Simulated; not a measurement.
# H_i (6-fold void) in AlH3 (R-3c), charge +1

How does the lattice of AlH3 (R-3c) respond to H_i (6-fold void) at charge +1, and which states lie at the filling edge? The model is a cell of 64 host atoms with 1 H put in.

Main program and level: unnamed code; plane-wave PAW DFT, PBEsol; relaxation and single points of a defect supercell at fixed charge in a uniform background.

## 1. Starting point

The cell holds 65 atoms: 16 Al and 49 H. Cell: a = 9.317 Å, b = 9.317 Å, c = 9.317 Å, α = 55.6°, β = 55.6°, γ = 55.6°. It derives from AlH3 (space group R-3c). Nearest the centre at fractional (0.091, 0.091, 0.091): H65 at 0.00 Å, H15 at 1.71 Å, H22 at 1.71 Å, H37 at 1.71 Å, H36 at 1.83 Å, H19 at 1.83 Å, H16 at 1.83 Å, Al2 at 2.13 Å. The cell carries charge +1.

Structure file:

```xyz
65
Lattice="4.3455 2.5088 7.8505 -4.3455 2.5088 7.8505 0.0000 -5.0177 7.8505" Properties=species:S:1:pos:R:3 pbc="T T T"
Al    0.0000    0.0000    5.8878
Al    0.0000    0.0000    0.0000
H    -0.7552    1.2008    4.9065
H     1.4175    0.0536    4.9065
H     0.6623    1.2544    6.8691
H    -1.4175   -0.0536    6.8691
H     0.7552   -1.2008    6.8691
H    -0.6623   -1.2544    4.9065
Al    0.0000   -2.5088    9.8131
Al    0.0000   -2.5088    3.9252
H    -0.7552   -1.3081    8.8318
H     1.4175   -2.4552    8.8318
H     0.6623   -1.2544   10.7944
H    -1.4175   -2.5625   10.7944
H     0.7552   -3.7096   10.7944
H    -0.6623   -3.7633    8.8318
Al   -2.1727    1.2544    9.8131
Al   -2.1727    1.2544    3.9252
H    -2.9279    2.4552    8.8318
H    -0.7552    1.3081    8.8318
H    -1.5104    2.5088   10.7944
H    -3.5902    1.2008   10.7944
H    -1.4175    0.0536   10.7944
H    -2.8350    0.0000    8.8318
Al   -2.1727   -1.2544   13.7383
Al   -2.1727   -1.2544    7.8505
H    -2.9279   -0.0536   12.7570
H    -0.7552   -1.2008   12.7570
H    -1.5104    0.0000   14.7196
H    -3.5902   -1.3081   14.7196
H    -1.4175   -2.4552   14.7196
H    -2.8350   -2.5088   12.7570
Al    2.1727    1.2544    9.8131
Al    2.1727    1.2544    3.9252
H     1.4175    2.4552    8.8318
H     3.5902    1.3081    8.8318
H     2.8350    2.5088   10.7944
H     0.7552    1.2008   10.7944
H     2.9279    0.0536   10.7944
H     1.5104    0.0000    8.8318
Al    2.1727   -1.2544   13.7383
Al    2.1727   -1.2544    7.8505
H     1.4175   -0.0536   12.7570
H     3.5902   -1.2008   12.7570
H     2.8350    0.0000   14.7196
H     0.7552   -1.3081   14.7196
H     2.9279   -2.4552   14.7196
H     1.5104   -2.5088   12.7570
Al    0.0000    2.5088   13.7383
Al    0.0000    2.5088    7.8505
H    -0.7552    3.7096   12.7570
H     1.4175    2.5625   12.7570
H     0.6623    3.7633   14.7196
H    -1.4175    2.4552   14.7196
H     0.7552    1.3081   14.7196
H    -0.6623    1.2544   12.7570
Al    0.0000    0.0000   17.6635
Al    0.0000    0.0000   11.7757
H    -0.7552    1.2008   16.6822
H     1.4175    0.0536   16.6822
H     0.6623    1.2544   18.6448
H    -1.4175   -0.0536   18.6448
H     0.7552   -1.2008   18.6448
H    -0.6623   -1.2544   16.6822
H     0.0000    0.0000    2.1330
```

Known beforehand: the electronic dielectric constant, (4.97, 4.97, 5.17), and the static one, (11.61, 11.61, 14.44), computed on the host (DFPT, PBEsol).

The cell's shortest repeat is 8.7 Å.

## 2. Geometry, PBEsol

Each atom starts 0.08 Å or so off its site in a random direction: a symmetric start keeps its symmetry, and would miss off-centre moves and Jahn–Teller distortions. Forces are taken at one point at (¼, ¼, ¼). The cell holds 1 electron fewer than the neutral one, with a uniform background that keeps it neutral on the whole.

File qp1.relax/input.yaml:

```yaml
crystal:
  lattice:
    - [2.17272665, 1.25442433, 3.92522725]
    - [-2.17272665, 1.25442433, 3.92522725]
    - [0.0, -2.50884861, 3.92522727]
  atoms:
    - { symbol: Al, position: [0.5, 0.5, 0.5] }
    - { symbol: Al, position: [0.0, 0.0, 0.0] }
    - { symbol: H, position: [0.40241194, 0.75, 0.09758806] }
    - { symbol: H, position: [0.75, 0.09758806, 0.40241194] }
    - { symbol: H, position: [0.90241194, 0.59758806, 0.25] }
    - { symbol: H, position: [0.25, 0.90241194, 0.59758806] }
    - { symbol: H, position: [0.59758806, 0.25, 0.90241194] }
    - { symbol: H, position: [0.09758806, 0.40241194, 0.75] }
  supercell: [2, 2, 2]
  defects:
    - { interstitial: { symbol: H, position: [0.090567, 0.090567, 0.090567] } }
total_charge: 1
basis:
  ecutwfc: 420
  xc_grid: 2
hamiltonian:
  xc: pbesol
kpoints:
  mp_grid: { grid: [1, 1, 1], shift: [0.25, 0.25, 0.25] }
scf:
  occupations: { method: fixed }
  max_iter: 80
output:
  forces: true
  charged_corrections:
    epsilon: [4.97, 4.97, 5.17]
    static_epsilon: [11.61, 11.61, 14.44]
relax:
  f_tol: 0.02
  max_steps: 80
  random_displacement: { amplitude: 0.08, seed: 6243 }
checkpoint:
  write: "../qp1.relax.run"
  compress: false
  write_wavefunctions: true
  write_every: 100000
```

Run with:

```bash
$ dft run input.yaml --threads 2 --pin off --max-ram 3768MiB --backend cpu --events-out ev --progress --plain --runs-dir out
```

Numbers of over 12 decimals in the logs are rounded to 6 here.

The program printed:

```text
[... repeated set-up lines and file paths are left out, and long positions are rounded to six places ...]
Engine: dft, x86_64-unknown-linux-gnu
Pseudopotentials: kind: paw
Pseudopotential: Al, paw, valence charge 3, recommended cutoff 420 eV (normal), Al.paw
Pseudopotential: H, paw, valence charge 1, recommended cutoff 420 eV (normal), H.paw
Functional definition: PBEsol
  exchange = pbesol_x
  correlation = pbesol_c
Crystal: 65 atoms, lattice volume = 513.518 Å³
Basis set: ecut = 420 eV, 10017 PW (Γ), exchange–correlation on 128×128×128 points (8 copies of the dense FFT grid, shifted against one another)
Bands: 113, of which v1, the nominal top of the filled ones, is band 48 counted from 1 (47 counted from 0)
Symmetry: 1 space group operations
k-points: 1
Non-local potential: Al, projectors of the file, l = 0: 2, l = 1: 2, l = 2: 1
Non-local potential: H, projectors of the file, l = 0: 2, l = 1: 1
PAW form: soft (Blöchl's): semilocal exchange-correlation on the pseudo side does not see the compensation charge
PAW frozen core: Al, regenerated for the run's functional, and the local potential with it (the file was generated under x = pbe(κ = 0.804, μ = 0.219515), c = pbe(β = 0.066725))
PAW one-centre angular grid: Al, 110 points (default); XC on 64 Gauss nodes
PAW one-centre angular grid: H, 110 points (default); XC on 64 Gauss nodes
Initial density: superposition of atomic densities (neutral atoms scaled as one to the charged cell's electrons: chi_scale 0, normalization atom), corrected by the library's trained network
Initial wavefunctions: pseudopotential atomic-orbital guess
Functional: x = pbesol(κ = 0.804, μ = 0.123457), c = pbesol(β = 0.046)
SCF iter   1: F=—  HF=-9157.917770 eV  |F-HF|=—  |Δ(HF+E_count)|=         —  Δρ=1.19e-2  dr2=1.25e0  ethr=1.77e-3  ⟨swp⟩=4.0  Hψ=372  notcnv=0  defer=63
preconditioner: auto → Resta (q_TF=auto, 2.063 Å⁻¹)  ε∞=3.0  [insulator: Δε(μ)=2.170 eV  Ē_g=11.415 eV  n_scr=70 (ndim 8)  ℏωp=16.1 eV  f_vac=0.000  ε∞_Penn≈3.0]
SCF iter   2: F=—  HF=-9157.613660 eV  |F-HF|=—  |Δ(HF+E_count)|=   3.04e-1  Δρ=4.43e-3  dr2=9.28e-2  ethr=1.30e-3  ⟨swp⟩=2.0  Hψ=122  notcnv=0  defer=62
SCF iter   3: F=—  HF=-9157.591862 eV  |F-HF|=—  |Δ(HF+E_count)|=   2.18e-2  Δρ=1.54e-3  dr2=1.09e-2  ethr=9.66e-5  ⟨swp⟩=3.0  Hψ=103  notcnv=0  defer=63
SCF iter   4: F=—  HF=-9157.589948 eV  |F-HF|=—  |Δ(HF+E_count)|=   1.91e-3  Δρ=1.81e-4  dr2=1.98e-4  ethr=1.14e-5  ⟨swp⟩=3.0  Hψ=103  notcnv=0  defer=63
SCF iter   5: F=—  HF=-9157.590101 eV  |F-HF|=—  |Δ(HF+E_count)|=   1.52e-4  Δρ=4.54e-5  dr2=1.38e-5  ethr=2.06e-7  ⟨swp⟩=2.0  Hψ=161  notcnv=0  defer=61
SCF iter   6: F=-9157.590105 eV  HF=-9157.590104 eV  |F-HF|=1.63e-7  |Δ(HF+E_count)|=   3.86e-6  Δρ=8.98e-6  dr2=5.55e-7  ethr=1.04e-8  ⟨swp⟩=4.0  Hψ=222  notcnv=0
SCF 1 converged in 6 iterations: F = -9157.590105 eV  dr2 = 5.55e-7
  greatest PAW one-centre occupation: 0.397 electrons in one spin orbital (limit 2), on the Al atom at site 24 (counted from 0), in its partial waves of l = 0
relax step   1: F+E_penalty+E_count = -9157.59010459 eV  Δ(F+E_penalty+E_count) = +0.000e0 eV  max|allowed force component| = 2.639e0 eV/Å  Δτ_max = 0.0000 Å  (6 SCF iters, dr2 threshold 1.00e-5 eV, accepted)
[... the SCF cycles and remarks between the steps are left out from here to the last step ...]
relax step   2: F+E_penalty+E_count = -9159.47514023 eV  Δ(F+E_penalty+E_count) = -1.885e0 eV  max|allowed force component| = 9.553e-1 eV/Å  Δτ_max = 0.1949 Å  (5 SCF iters, dr2 threshold 1.00e-4 eV, accepted)
relax step   3: F+E_penalty+E_count = -9160.04637309 eV  Δ(F+E_penalty+E_count) = -5.712e-1 eV  max|allowed force component| = 1.120e0 eV/Å  Δτ_max = 0.1902 Å  (4 SCF iters, dr2 threshold 5.70e-5 eV, accepted)
relax step   4: F+E_penalty+E_count = -9160.50336870 eV  Δ(F+E_penalty+E_count) = -4.570e-1 eV  max|allowed force component| = 6.467e-1 eV/Å  Δτ_max = 0.1962 Å  (4 SCF iters, dr2 threshold 1.00e-4 eV, accepted)
relax step   5: F+E_penalty+E_count = -9160.75604364 eV  Δ(F+E_penalty+E_count) = -2.527e-1 eV  max|allowed force component| = 1.393e0 eV/Å  Δτ_max = 0.1949 Å  (4 SCF iters, dr2 threshold 1.00e-4 eV, accepted)
relax step   6: F+E_penalty+E_count = -9160.94786226 eV  Δ(F+E_penalty+E_count) = -1.918e-1 eV  max|allowed force component| = 4.249e-1 eV/Å  Δτ_max = 0.1949 Å  (4 SCF iters, dr2 threshold 1.00e-4 eV, accepted)
relax step   7: F+E_penalty+E_count = -9161.01382818 eV  Δ(F+E_penalty+E_count) = -6.597e-2 eV  max|allowed force component| = 1.832e-1 eV/Å  Δτ_max = 0.2000 Å  (5 SCF iters, dr2 threshold 1.68e-5 eV, accepted)
relax step   8: F+E_penalty+E_count = -9161.04276918 eV  Δ(F+E_penalty+E_count) = -2.894e-2 eV  max|allowed force component| = 9.320e-1 eV/Å  Δτ_max = 0.1937 Å  (5 SCF iters, dr2 threshold 3.12e-6 eV, accepted)
relax step   9: F+E_penalty+E_count = -9161.06395084 eV  Δ(F+E_penalty+E_count) = -2.118e-2 eV  max|allowed force component| = 5.336e-1 eV/Å  Δτ_max = 0.1995 Å  (4 SCF iters, dr2 threshold 1.00e-4 eV, accepted)
relax step  10: F+E_penalty+E_count = -9161.11772667 eV  Δ(F+E_penalty+E_count) = -5.378e-2 eV  max|allowed force component| = 3.014e-1 eV/Å  Δτ_max = 0.2000 Å  (4 SCF iters, dr2 threshold 9.33e-5 eV, accepted)
relax step  11: F+E_penalty+E_count = -9161.10134731 eV  Δ(F+E_penalty+E_count) = +1.638e-2 eV  max|allowed force component| = 3.045e-1 eV/Å  Δτ_max = 0.2000 Å  (5 SCF iters, dr2 threshold 2.90e-5 eV, rejected (line search))
relax step  12: F+E_penalty+E_count = -9161.15470528 eV  Δ(F+E_penalty+E_count) = -3.698e-2 eV  max|allowed force component| = 5.481e-2 eV/Å  Δτ_max = 0.1000 Å  (6 SCF iters, accepted)
relax step  13: F+E_penalty+E_count = -9161.15708418 eV  Δ(F+E_penalty+E_count) = -2.379e-3 eV  max|allowed force component| = 2.755e-2 eV/Å  Δτ_max = 0.0675 Å  (5 SCF iters, accepted)
SCF iter   1: F=—  HF=-9161.158860 eV  |F-HF|=—  |Δ(HF+E_count)|=         —  Δρ=9.56e-4  dr2=2.89e-3  ethr=3.02e-5  ⟨swp⟩=4.0  Hψ=206  notcnv=0  defer=63
SCF iter   2: F=—  HF=-9161.158300 eV  |F-HF|=—  |Δ(HF+E_count)|=   5.61e-4  Δρ=4.89e-4  dr2=7.21e-4  ethr=3.01e-6  ⟨swp⟩=1.0  Hψ=121  notcnv=0  defer=63
SCF iter   3: F=—  HF=-9161.158136 eV  |F-HF|=—  |Δ(HF+E_count)|=   1.63e-4  Δρ=1.89e-5  dr2=1.79e-6  ethr=7.51e-7  ⟨swp⟩=3.0  Hψ=100  notcnv=0  defer=61
SCF iter   4: F=—  HF=-9161.158298 eV  |F-HF|=—  |Δ(HF+E_count)|=   1.62e-4  Δρ=4.44e-6  dr2=1.14e-7  ethr=1.04e-10  ⟨swp⟩=4.0  Hψ=261  notcnv=0
SCF iter   5: F=-9161.158298 eV  HF=-9161.158298 eV  |F-HF|=1.15e-9  |Δ(HF+E_count)|=   4.18e-8  Δρ=7.44e-7  dr2=4.07e-9  ethr=1.04e-10  ⟨swp⟩=3.0  Hψ=213  notcnv=0
SCF 14 converged in 5 iterations: F = -9161.158298 eV  dr2 = 4.07e-9
relax step  14: F+E_penalty+E_count = -9161.15829796 eV  Δ(F+E_penalty+E_count) = -1.214e-3 eV  max|allowed force component| = 9.300e-3 eV/Å  Δτ_max = 0.0269 Å  (5 SCF iters, accepted)
NSCF: frozen V_eff on 1 k-points
the band table was solved once a step of the walk had ended and its energy, with any forces and stress, was formed, with the checks that follow a solve (806 applications of the Hamiltonian). They found nothing against the state; [...]
SCF converged after 5 iterations
Free energy (F): -9161.158298 eV
Harris-Foulkes:  -9161.158298 eV  (|F-HF|=1.15e-9)
Internal energy: -9161.158298 eV  (E = F + TS)
E sigma→0 (E₀):  -9161.158298 eV
Fermi energy:    1.427439 eV
--- Per-component energies (eV) ---
  E_band       = -162.612346
  E_kinetic    = 1050.976696
  E_local      = -641.654296  (includes V_loc(G=0)·N_el)
  E_nonlocal   = 223.344138
  E_hartree    = 159.465968
  E_xc         = -1059.969397
  E_vxc        = -1027.388520  (∫ρ·V_xc dr)
  E_paw        = -7297.954100  (= ΣΔE_a)
  E_vpaw       = -86.760527  (= ΣTr[D̂ρ^β])
  E_aug_tail   = -0.061754  (compensation charges beyond the density's cutoff)
  E_ewald      = -1595.611778
  E_core_change = 0.306224  (= ΣΔE_core)
  E_smearing   = -0.000000  (= −TS)
  E_closure    = 0.000000  (closes the sum)
  E_deformation_potential = 10.716201  (in the stress; not in F)
  Σ components = -9161.158298   (vs F -9161.158298, Δ=0.00e0)
--- Forces (eV/Å), atoms counted from 1 ---
  atom   1  Al    -0.00277562    -0.00081545     0.00408899
  atom   2  Al     0.00240267     0.00321940    -0.00509765
  [... 6 atoms left out ...]
  atom   9  Al     0.00242429     0.00312884    -0.00180408
  [... 5 atoms left out ...]
  atom  15  H     -0.00148243     0.00127831    -0.00122211
  atom  16  H      0.00157970    -0.00137472     0.00049224
  [... 2 atoms left out ...]
  atom  19  H     -0.00237071     0.00027921    -0.00319496
  [... 2 atoms left out ...]
  atom  22  H     -0.00155801    -0.00017050    -0.00907708
  [... 10 atoms left out ...]
  atom  33  Al    -0.00602866     0.00003725    -0.00163895
  [... 2 atoms left out ...]
  atom  36  H      0.00282946     0.00071741     0.00268882
  atom  37  H      0.00125239     0.00211552     0.00214284
  [... 27 atoms left out ...]
  atom  65  H      0.00271013     0.00041683     0.00929949
  max |Σ_I F_I| component: 2.03e-5 eV/Å
--- Charged-cell corrections in eV (Makov–Payne, q = +1.000 e, ε = [11.610, 11.610, 14.440]) ---
  F (periodic)     = -9161.158298  (uncorrected; the corrections below are reported, never added to it)
  E_corr1          = +0.207983  (monopole, q²α_M/2ε̄L, of the cell on which ε is isotropic)
  F Makov-Payne    = -9160.950315  (F + E_corr1; no measured alignment; for a localised charge, not one spread in a band: unchecked)
  no potential alignment in this run, which stands beside a crystal: run the host's input off dft write-host-input, and read the two finished runs by dft place-levels (neither reads a slab, a wire or a sheet, whose cell leaves a vacuum)
--- Band table (eV) ---
  k-point 0: bands = ["-7.4806", "-6.4626", "-5.7372", "-5.1860", [... 105 left out ...] "13.1822", "13.2471", "13.3813", "13.4845"]
--- Relaxed structure (14 steps of the walk, 13 accepted, 0 SCFs on fresh bases) ---
  F+E_penalty+E_count = -9161.15829796 eV   max|allowed force component| = 9.300e-3 eV/Å
  atoms:
    - { symbol: Al, position: [0.250936, 0.250466, 0.247341] }
    - { symbol: Al, position: [6.40481853858237e-5, 0.000463, -0.002603] }
    [... 6 atoms left out ...]
    - { symbol: Al, position: [0.250721, 0.250692, 0.746782] }
    [... 5 atoms left out ...]
    - { symbol: H, position: [0.299163, 0.122918, 0.949695] }
    - { symbol: H, position: [0.048483, 0.201658, 0.873852] }
    [... 2 atoms left out ...]
    - { symbol: H, position: [0.205356, 0.868932, 0.048275] }
    [... 2 atoms left out ...]
    - { symbol: H, position: [0.080526, 0.987423, 0.264310] }
    [... 10 atoms left out ...]
    - { symbol: Al, position: [0.748663, 0.253552, 0.245549] }
    [... 2 atoms left out ...]
    - { symbol: H, position: [0.883452, 0.045404, 0.202652] }
    - { symbol: H, position: [0.951798, 0.298181, 0.124852] }
    [... 27 atoms left out ...]
    - { symbol: H, position: [0.170171, -0.016079, 0.260063] }
```

It took 43 s on 2 threads of Intel Xeon Platinum 8259CL at 2.50GHz (Skylake/Cascade Lake), shared host; peak memory 0.73 GiB; 81 s of CPU time.

The steps of the relaxation:

| step | energy less that of the first step (eV) | largest force component (eV/Å) |
| --- | --- | --- |
| 1 | 0.0000 | 2.6388 |
| 2 | -1.8850 | 0.9553 |
| 3 | -2.4563 | 1.1201 |
| 4 | -2.9133 | 0.6467 |
| 5 | -3.1659 | 1.3927 |
| 6 | -3.3578 | 0.4249 |
| 7 | -3.4237 | 0.1832 |
| 8 | -3.4527 | 0.9320 |
| 9 | -3.4738 | 0.5336 |
| 10 | -3.5276 | 0.3014 |
| 11 | -3.5112 | 0.3045 |
| 12 | -3.5646 | 0.0548 |
| 13 | -3.5670 | 0.0276 |
| 14 | -3.5682 | 0.0093 |

Relaxation step 11 was tried and not accepted.

The atoms that moved most (Å, from the sites as typed, ahead of the random displacement, the mean shift of all atoms taken out):

| atom | dx | dy | dz | length |
| --- | --- | --- | --- | --- |
| H65 | 0.799 | -0.916 | 1.119 | 1.652 |
| H22 | -0.361 | 0.154 | -0.335 | 0.516 |
| Al17 | 0.252 | 0.043 | -0.193 | 0.320 |
| Al10 | -0.163 | -0.197 | 0.169 | 0.306 |
| H20 | 0.200 | -0.087 | -0.128 | 0.253 |
| H44 | -0.025 | -0.217 | 0.102 | 0.241 |
| H46 | -0.070 | 0.122 | -0.013 | 0.141 |
| H61 | -0.045 | 0.083 | -0.022 | 0.097 |

The largest force component ends at 0.0093 eV/Å, within the tolerance of 0.02 eV/Å. The energy fell by 3.57 eV, counted from the randomly displaced start.

Neighbours of H65 at the end:

| atom | distance (Å) |
| --- | --- |
| H22 | 0.796 |
| H4 | 1.928 |
| Al10 | 2.199 |
| Al17 | 2.220 |
| H8 | 2.243 |
| H21 | 2.246 |
| H15 | 2.255 |
| H27 | 2.356 |

Among the atoms that came to bonding distance: H65–H22 0.80 Å (from 1.71).

[end of part 1 of 2]

[Logs are printed without paths, hosts, clocks, repeated set-up lines and the standing remarks that a program may print on its own settings, such as how far it seeks lower states.]

[Hosts, paths, dates, database ids (printed as entryN), source tags and the programs' standing remarks are cut or masked in the printed files.]

[A defect's name tells the site on which it was built; relaxed atoms can leave that site.]

[For some hosts the program warned that the k-mesh of the response run may be too coarse for force constants and the static dielectric constant; such warnings are not shown here.]
